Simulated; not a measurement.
**Monolayer GaS, strain -1 %: surface electronic structure**

Aim: the bands that angle-resolved photoemission would see on monolayer GaS, strain -1 %, and the vacuum level.

Program: an electronic-structure code. Level of theory: DFT, PBEsol, plane-wave PAW, scalar-relativistic; PAW set soft_1. Results are calculated unless marked as measured.

## Step 1: Starting point

It takes space group P6_3/mmc (No. 194, hexagonal). The conventional cell has a = 3.585 Å, b = 3.585 Å, c = 15.500 Å, α = 90.00°, β = 90.00°, γ = 120.00°. Nearest to Ga lie 3 S at 2.34 Å and 1 Ga at 2.48 Å. Nearest to S lie 3 Ga at 2.34 Å. Farther neighbours and most contacts between anions are not listed.

## Step 2: The crystal that the slab is cut from

The crystal itself, as given and without relaxation, is the reference for what the surface changes.

File input.yaml:

```yaml
crystal:
  lattice:
    - [3.585, 0.0, 0.0]
    - [-1.7925, 3.1047010726, 0.0]
    - [0.0, 0.0, 15.5]
  atoms:
    - { symbol: Ga, position: [0.6666666667, 0.3333333333, 0.83] }
    - { symbol: Ga, position: [0.3333333333, 0.6666666667, 0.33] }
    - { symbol: Ga, position: [0.6666666667, 0.3333333333, 0.67] }
    - { symbol: Ga, position: [0.3333333333, 0.6666666667, 0.17] }
    - { symbol: S, position: [0.6666666667, 0.3333333333, 0.4] }
    - { symbol: S, position: [0.3333333333, 0.6666666667, 0.9] }
    - { symbol: S, position: [0.6666666667, 0.3333333333, 0.1] }
    - { symbol: S, position: [0.3333333333, 0.6666666667, 0.6] }
kpoints:
  mp_grid: { grid: [12, 12, 2] }
scf:
  occupations: { method: fermi_dirac, width: 0.02 }
  n_extra_bands: 12
hamiltonian:
  xc: pbesol
  pseudopotentials: { kind: paw, paw: { folder: soft_1 }, xc_functional: pbe }
output:
  forces: true
  stress: true
  dos:
    projected: true
    de: 0.05
    e_range: [-30, 12]
    nscf_kmesh: { grid: [12, 12, 4] }
```

Run with:

```sh
dft run input.yaml --threads 4 --pin off --max-ram 11264MiB --backend cpu --events-out ev --progress --plain --runs-dir out
```

Planned after this: relaxation; layer-resolved bands, DOS and potential. Settings of the main run: cutoff 420 eV, 12×12×1 k-mesh, Fermi-Dirac occupations, smearing width 0.02 eV, photon energies (21.2, 60, 1486.7, 5950) eV, gaussian fwhm 0.35 eV, lorentzian fwhm at zero 0.1 eV, lorentzian slope 0.03 eV per eV, sample temperature 300 K, light unpolarised, analyser angle 54.7 deg from the beam (unpolarised) or the polarisation (linear), emission gaussian fwhm 0.5 eV, emission angle 30 deg from the normal, DOS method Gaussian, spectral half width 0.15 eV, supercell matrix ([1, 0, 0], [0, 1, 0], [0, 0, 1]), primitive lattice ([3.54915, 0.0, 0.0], [-1.774575, 3.073654, 0.0], [0.0, 0.0, 19.65]) Å, paw, PAW set soft 1.

Q: Predict the ionisation potential and electron affinity (Kohn–Sham).

The most electronegative element, S, holds 76 % of the projected states in the top 2.5 eV of the filled bands, while the other elements hold 63 % at the bottom of the empty ones. The valence top of monolayer GaS, strain -1 % lies 6.28 eV below the vacuum and the lowest empty level 3.79 eV. The gap on the path is indirect, from a point between K and Γ to M.

```
ionisation potential          : 6.28 eV
electron affinity (Kohn–Sham) : 3.79 eV
```

The scalar-relativistic gap is 1.03 eV wider than in the crystal as given, the usual direction, since the bands that disperse along the stacking narrow in few sheets; relaxation of the sheet may add to it. At 21.2 eV the valence spectrum has its highest listed peaks within 10.1 eV at 0.1 eV (S 3p), 1.9 eV (S 3p), 3.4 eV (S 3p) and 5.9 eV (S 3p). At 1486.7 eV the valence spectrum has its highest listed peaks within 13 eV at 2.0 eV (S 3p), 3.4 eV (mixed, S 3p leading), 5.9 eV (mixed, Ga 4s leading) and 11.7 eV (S 3s), and the deeper Ga 3d line at 14.0 eV is higher still (without the spin–orbit splitting that a measurement shows). The shell named is the one with most of the intensity, cross sections included, not always the one with most states there. In the main run, from 1486.7 eV towards hard X-rays the S 3s share grows by 21 points, as its cross section falls more slowly with photon energy than those of the shells it gains on. The strain counts from the parent's lattice, not from this functional's own. Semilocal functionals put filled localised shells such as Ga 3d too near the top of the filled states. The affinity uses the Kohn–Sham gap, which is too small, so the true affinity is lower and the true ionisation potential usually higher.

Wall times of the underlying runs (GaS, cutoff 420 eV), all on 4 threads of Arm Neoverse V2, shared host:

| run | level | atoms | k-mesh | dense mesh | wall time |
| --- | --- | --- | --- | --- | --- |
| SCF and DOS | PBEsol | 8 | 12×12×2 | 12×12×4 | 12 s |
| relaxation of atoms | PBEsol+D3(BJ) | 4 | 6×6×1 | – | 2.8 s |
| SCF, states at listed k-points and DOS | PBEsol | 4 | 12×12×1 | – | 9.6 s |

[Logs are printed without paths, hosts, clocks, repeated set-up lines and the standing remarks that a program may print on its own settings, such as how far it seeks lower states.]

[Hosts, paths, dates, database ids (printed as entryN), source tags and the programs' standing remarks are cut or masked in the printed files.]

[Maps of the electrostatic potential energy from the program leave out the sawtooth potential of an applied field or a dipole correction, so their vacuum need not be flat; work functions include it.]
